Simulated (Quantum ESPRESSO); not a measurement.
# Tl (Thallium): phonons by level of theory, part 3 of 4

How much do the vibrations of Tl (Thallium) move from one level of theory to another?

Quantum ESPRESSO 7.5; DFT LDA, scalar-relativistic, plane waves, PseudoDojo norm-conserving pseudopotentials.

So far, highest optical zone-centre mode (no LO-TO term) (cm⁻¹): step 6 (zone-centre analysis) 98; step 10 (PBE PseudoDojo norm-conserving, cell volume +15.0 %, cutoff 60 …) 83.6.

**11. A frozen mode, PBE, PseudoDojo NC**

Level of this step: DFT PBE, scalar-relativistic, plane waves, PseudoDojo norm-conserving pseudopotentials (Quantum ESPRESSO).

The atoms are moved along one mode, by 0.015 Å at most in any Cartesian component, and the restoring forces give its frequency without the response code: a check of the response kernel of this functional.

Input file frozen.in:

```
&CONTROL
  calculation = 'scf'
  prefix      = 'x'
  outdir      = './tmp'
  pseudo_dir  = './pseudo'
  tprnfor     = .true.
/
&SYSTEM
  ibrav       = 0
  nat         = 2
  ntyp        = 1
  ecutwfc     = 60.0
  occupations = 'smearing'
  smearing    = 'mv'
  degauss     = 0.02
/
&ELECTRONS
  conv_thr         = 1.0d-11
  mixing_beta      = 0.7
  electron_maxstep = 100
/
ATOMIC_SPECIES
 Tl    204.3800  Tl.upf
CELL_PARAMETERS angstrom
     3.622757233    0.000000000    0.000000000
    -1.811378616    3.137399796    0.000000000
     0.000000000    0.000000000    5.515171625
ATOMIC_POSITIONS crystal
 Tl     0.333333333   0.666666667   0.252719770
 Tl     0.666666667   0.333333333   0.747280230
K_POINTS automatic
 12 12 8 0 0 0
```

On the command line:

```console
OMP_NUM_THREADS=1 mpirun -n 4 pw.x -nk 4 -in frozen.in > frozen.out
```

The program printed:

```text
[banner, memory and clock lines left out]
Program PWSCF v.7.5

     Message from routine setup:
     using ibrav=0 with symmetry is DISCOURAGED, use correct ibrav instead

     G-vector sticks info

     bravais-lattice index     =            0
     lattice parameter (alat)  =       6.8460  a.u.
     unit-cell volume          =     423.0237 (a.u.)^3
     number of atoms/cell      =            2
     number of atomic types    =            1
     number of electrons       =        26.00
     number of Kohn-Sham states=           17
     kinetic-energy cutoff     =      60.0000  Ry
     charge density cutoff     =     240.0000  Ry
     scf convergence threshold =      1.0E-11
     mixing beta               =       0.7000
     number of iterations used =            8  plain     mixing
     Exchange-correlation= PBE
                           (   1   4   3   4   0   0   0)

     celldm(1)=   6.846019  celldm(2)=   0.000000  celldm(3)=   0.000000
     celldm(4)=   0.000000  celldm(5)=   0.000000  celldm(6)=   0.000000

     crystal axes: (cart. coord. in units of alat)
               a(1) = (   1.000000   0.000000   0.000000 )
               a(2) = (  -0.500000   0.866025   0.000000 )
               a(3) = (   0.000000   0.000000   1.522369 )

     reciprocal axes: (cart. coord. in units 2 pi/alat)
               b(1) = (  1.000000  0.577350 -0.000000 )
               b(2) = (  0.000000  1.154701  0.000000 )
               b(3) = (  0.000000 -0.000000  0.656871 )

     PseudoPot. # 1 for Tl read from file:
     ./pseudo/Tl.upf
     Pseudo is Norm-conserving + core correction, Zval = 13.0
     Using radial grid of 2032 points,  6 beta functions with:
                l(1) =   0
                l(2) =   0
                l(3) =   1
                l(4) =   1
                l(5) =   2
                l(6) =   2

     atomic species   valence    mass     pseudopotential
     Tl               13.00   204.38000     Tl( 1.00)

     12 Sym. Ops., with inversion, found

   Cartesian axes

     site n.     atom                  positions (alat units)
         1        Tl     tau(   1) = (  -0.0000000   0.5773503   0.3847326  )
         2        Tl     tau(   2) = (   0.5000000   0.2886751   1.1376359  )

     number of k points=   131  Marzari-Vanderbilt smearing, width (Ry)=  0.0200

     Number of k-points >= 100: set verbosity='high' to print them.

     Dense  grid:    26499 G-vectors     FFT dimensions: (  36,  36,  54)

     Initial potential from superposition of free atoms

     starting charge      25.9900, renormalised to      26.0000
     Starting wfcs are   18 randomized atomic wfcs

     per-process dynamical memory:    49.8 Mb

     Self-consistent Calculation

     iteration #  1     ecut=    60.00 Ry     beta= 0.70
     Davidson diagonalization with overlap
     ethr =  1.00E-02,  avg # of iterations =  3.0

     Threshold (ethr) on eigenvalues was too large:
     Diagonalizing with lowered threshold

     Davidson diagonalization with overlap
     ethr =  2.99E-05,  avg # of iterations =  5.6

     total energy              =    -243.22551528 Ry
     estimated scf accuracy    <       0.00949305 Ry

     iteration #  2     ecut=    60.00 Ry     beta= 0.70
     Davidson diagonalization with overlap
     ethr =  3.65E-05,  avg # of iterations =  2.0

     total energy              =    -243.22813604 Ry
     estimated scf accuracy    <       0.00110952 Ry

     iteration #  3     ecut=    60.00 Ry     beta= 0.70
     Davidson diagonalization with overlap
     ethr =  4.27E-06,  avg # of iterations =  2.8

     total energy              =    -243.22833899 Ry
     estimated scf accuracy    <       0.00002897 Ry

     iteration #  4     ecut=    60.00 Ry     beta= 0.70
     Davidson diagonalization with overlap
     ethr =  1.11E-07,  avg # of iterations =  2.3

     total energy              =    -243.22834071 Ry
     estimated scf accuracy    <       0.00003757 Ry

     iteration #  5     ecut=    60.00 Ry     beta= 0.70
     Davidson diagonalization with overlap
     ethr =  1.11E-07,  avg # of iterations =  2.0

     total energy              =    -243.22834692 Ry
     estimated scf accuracy    <       0.00000033 Ry

     iteration #  6     ecut=    60.00 Ry     beta= 0.70
     Davidson diagonalization with overlap
     ethr =  1.27E-09,  avg # of iterations =  3.1

     total energy              =    -243.22834712 Ry
     estimated scf accuracy    <       0.00000015 Ry

     iteration #  7     ecut=    60.00 Ry     beta= 0.70
     Davidson diagonalization with overlap
     ethr =  5.79E-10,  avg # of iterations =  1.1

     total energy              =    -243.22834713 Ry
     estimated scf accuracy    <       0.00000002 Ry

     iteration #  8     ecut=    60.00 Ry     beta= 0.70
     Davidson diagonalization with overlap
     ethr =  7.14E-11,  avg # of iterations =  2.1

     total energy              =    -243.22834713 Ry
     estimated scf accuracy    <          1.6E-10 Ry

     iteration #  9     ecut=    60.00 Ry     beta= 0.70
     Davidson diagonalization with overlap
     ethr =  5.96E-13,  avg # of iterations =  3.3

     total energy              =    -243.22834713 Ry
     estimated scf accuracy    <          7.1E-11 Ry

     iteration # 10     ecut=    60.00 Ry     beta= 0.70
     Davidson diagonalization with overlap
     ethr =  2.72E-13,  avg # of iterations =  2.0

     End of self-consistent calculation

     Number of k-points >= 100: set verbosity='high' to print the bands.

     the Fermi energy is     9.5305 ev

!    total energy              =    -243.22834713 Ry
     estimated scf accuracy    <          1.1E-13 Ry
     smearing contrib. (-TS)   =       0.00054815 Ry
     internal energy E=F+TS    =    -243.22889529 Ry

     The total energy is F=E-TS. E is the sum of the following terms:
     one-electron contribution =     -46.61015060 Ry
     hartree contribution      =      43.82750574 Ry
     xc contribution           =     -76.72654206 Ry
     ewald contribution        =    -163.71970837 Ry

     convergence has been achieved in  10 iterations

     Forces acting on atoms (cartesian axes, Ry/au):

     atom    1 type  1   force =     0.00000000    0.00000000   -0.00305897
     atom    2 type  1   force =     0.00000000    0.00000000    0.00305897

     Total force =     0.004326     Total SCF correction =     0.000001

     XML data file, charge density, pseudopotentials, collected wavefunctions
```

Wall time 36 s (4 MPI ranks of Arm Neoverse V1, shared host); 2.4 min of CPU time.

Read from the output:

```
frequency from the forces      : 83.5 cm⁻¹
frequency from linear response : 83.6 cm⁻¹
```

The forces give 83.5 cm⁻¹ against 83.6 cm⁻¹ from linear response after the sum rule.

**12. Check by a frozen phonon, PBE, PseudoDojo NC**

The atoms are moved along one mode, by 0.015 Å at most in any Cartesian component, and the restoring forces give its frequency without the response code: a check of the response kernel of this functional.

Changes to frozen.in since step 11:

```diff
@@ -28,4 +28,4 @@
 ATOMIC_POSITIONS crystal
- Tl     0.333333333   0.666666667   0.252719770
- Tl     0.666666667   0.333333333   0.747280230
+ Tl     0.338818252   0.671447696   0.250000000
+ Tl     0.661181748   0.328552304   0.750000000
 K_POINTS automatic
```

The program printed:

```text
[banners, grids, parts of the stress and lines that vanish by symmetry left out]
[banner, memory and clock lines left out]
Program PWSCF v.7.5

[...]
kinetic-energy cutoff     =      60.0000  Ry
     charge density cutoff     =     240.0000  Ry
     scf convergence threshold =      1.0E-11
[...]
Exchange-correlation= PBE
                           (   1   4   3   4   0   0   0)
[...]
4 Sym. Ops., with inversion, found ( 2 have fractional translation)
[...]
number of k points=   370  Marzari-Vanderbilt smearing, width (Ry)=  0.0200
[...]
End of self-consistent calculation
[...]
the Fermi energy is     9.5314 ev
!    total energy              =    -243.22841603 Ry
[...]
convergence has been achieved in   9 iterations
[...]
atom    1 type  1   force =    -0.00028468   -0.00041431    0.00000000
     atom    2 type  1   force =     0.00028468    0.00041431    0.00000000
     Total force =     0.000711     Total SCF correction =     0.000002

     XML data file, charge density, pseudopotentials, collected wavefunctions
```

Run time: 91 s. Hardware: 4 MPI ranks; 6 min of CPU time.

Read from the output:

- frequency from the forces: 30.3 cm⁻¹
- frequency from linear response: 30.5 cm⁻¹

The forces give 30.3 cm⁻¹ against 30.5 cm⁻¹ from linear response after the sum rule.

**13. Relaxing the cell and atoms, PBEsol, PseudoDojo NC**

The potential files change with the level, under the same file names as before.

This step: DFT PBEsol, scalar-relativistic, plane waves, PseudoDojo norm-conserving pseudopotentials (Quantum ESPRESSO 7.5).

Input file relax.in:

```
&CONTROL
  calculation   = 'vc-relax'
  prefix        = 'x'
  outdir        = './tmp'
  pseudo_dir    = './pseudo'
  tprnfor       = .true.
  tstress       = .true.
  forc_conv_thr = 2.0d-05
  etot_conv_thr = 1.0d-07
  nstep         = 40
/
&SYSTEM
  ibrav       = 0
  nat         = 2
  ntyp        = 1
  ecutwfc     = 74
  occupations = 'smearing'
  smearing    = 'mv'
  degauss     = 0.02
/
&ELECTRONS
  conv_thr         = 1.0d-11
  mixing_beta      = 0.7
  electron_maxstep = 100
/
&IONS
/
&CELL
  press_conv_thr = 0.2
/
ATOMIC_SPECIES
 Tl    204.3800  Tl.upf
CELL_PARAMETERS angstrom
     3.453518937    0.000000000    0.000000000
    -1.726759468    2.990835132    0.000000000
     0.000000000    0.000000000    5.279381847
ATOMIC_POSITIONS crystal
 Tl     0.333333333   0.666666667   0.250000000
 Tl     0.666666667   0.333333333   0.750000000
K_POINTS automatic
 12 12 8 0 0 0
```

On the command line:

```console
OMP_NUM_THREADS=1 mpirun -n 4 pw.x -nk 4 -in relax.in > relax.out
```

The program printed:

```text
[banners, grids, parts of the stress and lines that vanish by symmetry left out]
[banner, memory and clock lines left out]
Program PWSCF v.7.5

[...]
kinetic-energy cutoff     =      74.0000  Ry
     charge density cutoff     =     296.0000  Ry
     scf convergence threshold =      1.0E-11
[...]
energy convergence thresh.=      1.0E-07
     force convergence thresh. =      2.0E-05
     press convergence thresh. =      2.0E-01
     Exchange-correlation= PBESOL
                           (   1   4  10   8   0   0   0)
[...]
24 Sym. Ops., with inversion, found (12 have fractional translation)
[...]
number of k points=    95  Marzari-Vanderbilt smearing, width (Ry)=  0.0200
[...]
End of self-consistent calculation
[...]
the Fermi energy is    11.3293 ev
!    total energy              =    -242.75864665 Ry
[...]
number of k points=    95  Marzari-Vanderbilt smearing, width (Ry)=  0.0200
[...]
c_bands:  1 eigenvalues not converged
     c_bands:  1 eigenvalues not converged
     c_bands:  1 eigenvalues not converged
     c_bands:  1 eigenvalues not converged
     c_bands:  1 eigenvalues not converged
     c_bands:  1 eigenvalues not converged
     c_bands:  1 eigenvalues not converged
     c_bands:  1 eigenvalues not converged
[...]
End of self-consistent calculation
[...]
the Fermi energy is    10.6006 ev
!    total energy              =    -242.75984344 Ry
[...]
convergence has been achieved in  10 iterations
[...]
atom    1 type  1   force =    -0.00000000    0.00000000    0.00000000
     atom    2 type  1   force =     0.00000000    0.00000000    0.00000000
     Total force =     0.000000     Total SCF correction =     0.000000
[...]
total   stress  (Ry/bohr**3)                   (kbar)     P=        0.00
[...]
XML data file, charge density, pseudopotentials, collected wavefunctions
```

It took 2.5 min on 4 MPI ranks; 10 min of CPU time.

Relaxation path:

```csv
step,energy less that of the first step (eV),largest force (eV/Å),pressure (GPa),volume (Å³)
1,0.0000,0.0000,2.03,54.53
2,-0.0064,0.0000,1.55,55.10
3,-0.0115,0.0000,1.05,55.73
4,-0.0157,0.0000,0.36,56.68
5,-0.0163,0.0000,0.02,57.19
6,-0.0163,0.0000,0.00,57.22
7,-0.0163,0.0000,0.00,57.22
8,-0.0163,0.0000,0.00,57.22
```

```csv
"conventional cell, symmetrised",before,after,change
a (Å),3.454,3.506,+1.5 %
b (Å),3.454,3.506,+1.5 %
c (Å),5.279,5.374,+1.8 %
volume (Å³/atom),27.27,28.61,+4.9 %
```

The relaxed structure:

```
CELL_PARAMETERS angstrom
3.50645 0.00000 0.00000
-1.75323 3.03668 0.00000
0.00000 0.00000 5.37369
ATOMIC_POSITIONS crystal
Tl 0.33333 0.66667 0.25000
Tl 0.66667 0.33333 0.75000
```

This step gave:

- volume per atom: 28.61 Å³
- pressure: 0 GPa

The volume changes by +4.9 % from the cell with which this run began.

**14. Self-consistent run for the response, PBEsol, PseudoDojo NC**

Input file scf.in:

```
&CONTROL
  calculation = 'scf'
  prefix      = 'x'
  outdir      = './tmp'
  pseudo_dir  = './pseudo'
  tprnfor     = .true.
  tstress     = .true.
/
&SYSTEM
  ibrav       = 0
  nat         = 2
  ntyp        = 1
  ecutwfc     = 62.0
  occupations = 'smearing'
  smearing    = 'mv'
  degauss     = 0.02
/
&ELECTRONS
  conv_thr         = 1.0d-12
  mixing_beta      = 0.7
  electron_maxstep = 100
/
ATOMIC_SPECIES
 Tl    204.3800  Tl.upf
CELL_PARAMETERS angstrom
     3.506450629    0.000000000    0.000000000
    -1.753225314    3.036675322    0.000000000
     0.000000000    0.000000000    5.373691706
ATOMIC_POSITIONS crystal
 Tl     0.333333333   0.666666667   0.250000000
 Tl     0.666666667   0.333333333   0.750000000
K_POINTS automatic
 12 12 8 0 0 0
```

On the command line:

```console
OMP_NUM_THREADS=1 mpirun -n 4 pw.x -nk 4 -in scf.in > scf.out
```

The program printed:

```text
[banners, grids, parts of the stress and lines that vanish by symmetry left out]
[banner, memory and clock lines left out]
Program PWSCF v.7.5

[...]
kinetic-energy cutoff     =      62.0000  Ry
     charge density cutoff     =     248.0000  Ry
     scf convergence threshold =      1.0E-12
[...]
Exchange-correlation= PBESOL
                           (   1   4  10   8   0   0   0)
[...]
24 Sym. Ops., with inversion, found (12 have fractional translation)
[...]
number of k points=    95  Marzari-Vanderbilt smearing, width (Ry)=  0.0200
[...]
End of self-consistent calculation
[...]
the Fermi energy is    10.6006 ev
!    total energy              =    -242.75980703 Ry
[...]
convergence has been achieved in   9 iterations
[...]
atom    1 type  1   force =     0.00000000    0.00000000    0.00000000
     atom    2 type  1   force =     0.00000000    0.00000000    0.00000000
     Total force =     0.000000     Total SCF correction =     0.000000
[...]
total   stress  (Ry/bohr**3)                   (kbar)     P=       -0.11
[...]
XML data file, charge density, pseudopotentials, collected wavefunctions
```

The job ended after 24 s (4 MPI ranks; 98 s of CPU time).

Numbers from this step:

| Property | Result |
| --- | --- |
| pressure | -0.01100 GPa |

**15. Zone-centre response, PBEsol, PseudoDojo NC**

It starts from a fresh copy of the ground state of step 14.

Input file ph.in:

```
phonons
&INPUTPH
  prefix       = 'x'
  outdir       = './tmp'
  fildyn       = 'g.dyn'
  tr2_ph       = 1.0d-18
  alpha_mix(1) = 0.4
  nmix_ph      = 8
/
0.000000000000 0.000000000000 0.000000000000
```

On the command line:

```console
OMP_NUM_THREADS=1 mpirun -n 4 ph.x -nk 4 -in ph.in > ph.out
```

The program printed:

```text
[banners, grids, parts of the stress and lines that vanish by symmetry left out]
[banner, memory and clock lines left out]
Program PHONON v.7.5

[...]
Exchange-correlation= PBESOL
                           (   1   4  10   8   0   0   0)
[...]
kinetic-energy cut-off    =      62.0000  Ry
     charge density cut-off    =     248.0000  Ry
     convergence threshold     =      1.0E-18
[...]
Exchange-correlation= PBESOL
                           (   1   4  10   8   0   0   0)
[...]
q = (   0.0000000   0.0000000   0.0000000 )
     25 Sym.Ops. (with q -> -q+G )
     G cutoff =  275.8196  (  25503 G-vectors)     FFT grid: ( 36, 36, 54)
     number of k points=    95  Marzari-Vanderbilt smearing, width (Ry)=  0.0200
[...]
Mode symmetry, D_6h(6/mmm) point group:
[...]
Representation #   1 mode #   1
[...]
End of self-consistent calculation
     Convergence has been achieved
     Representation #   2 modes #   2   3
[...]
End of self-consistent calculation
     Convergence has been achieved
     Representation #   3 mode #   4
[...]
End of self-consistent calculation
     Convergence has been achieved
     Representation #   4 modes #   5   6
[...]
End of self-consistent calculation
     Convergence has been achieved
[...]
q = (    0.000000000   0.000000000   0.000000000 )
[...]
freq (    1) =      -0.028892 [THz] =      -0.963719 [cm-1]
     freq (    2) =      -0.021380 [THz] =      -0.713163 [cm-1]
     freq (    3) =      -0.021380 [THz] =      -0.713163 [cm-1]
     freq (    4) =       1.009657 [THz] =      33.678531 [cm-1]
     freq (    5) =       1.009657 [THz] =      33.678531 [cm-1]
     freq (    6) =       2.799390 [THz] =      93.377610 [cm-1]
[...]
Mode symmetry, D_6h(6/mmm) point group:
     freq (   1-   1) =         -1.0  [cm-1]   --> A_2u            I
     freq (   2-   3) =         -0.7  [cm-1]   --> E_1u            I
     freq (   4-   5) =         33.7  [cm-1]   --> E_2g            R
     freq (   6-   6) =         93.4  [cm-1]   --> B_1g
```

Run time: 7.8 min. Hardware: 4 MPI ranks.

Read from the output:

```
largest acoustic frequency at the zone centre before the sum rule : -0.96 cm⁻¹
highest optical zone-centre mode (no LO-TO term)                  : 93.38 cm⁻¹
lowest optical zone-centre mode                                   : 33.68 cm⁻¹
```

The acoustic modes at Γ come out as far as 1.0 cm⁻¹ from zero, where they should vanish, a small numerical error.

[end of part 3 of 4]

[Host names and launcher messages were left out of these logs when they were recorded.]

[Logs are printed without paths, hosts, clocks, repeated set-up lines and the standing remarks that a program may print on its own settings, such as how far it seeks lower states.]

[Hosts, paths, dates, database ids (printed as entryN), source tags and the programs' standing remarks are cut or masked in the printed files.]
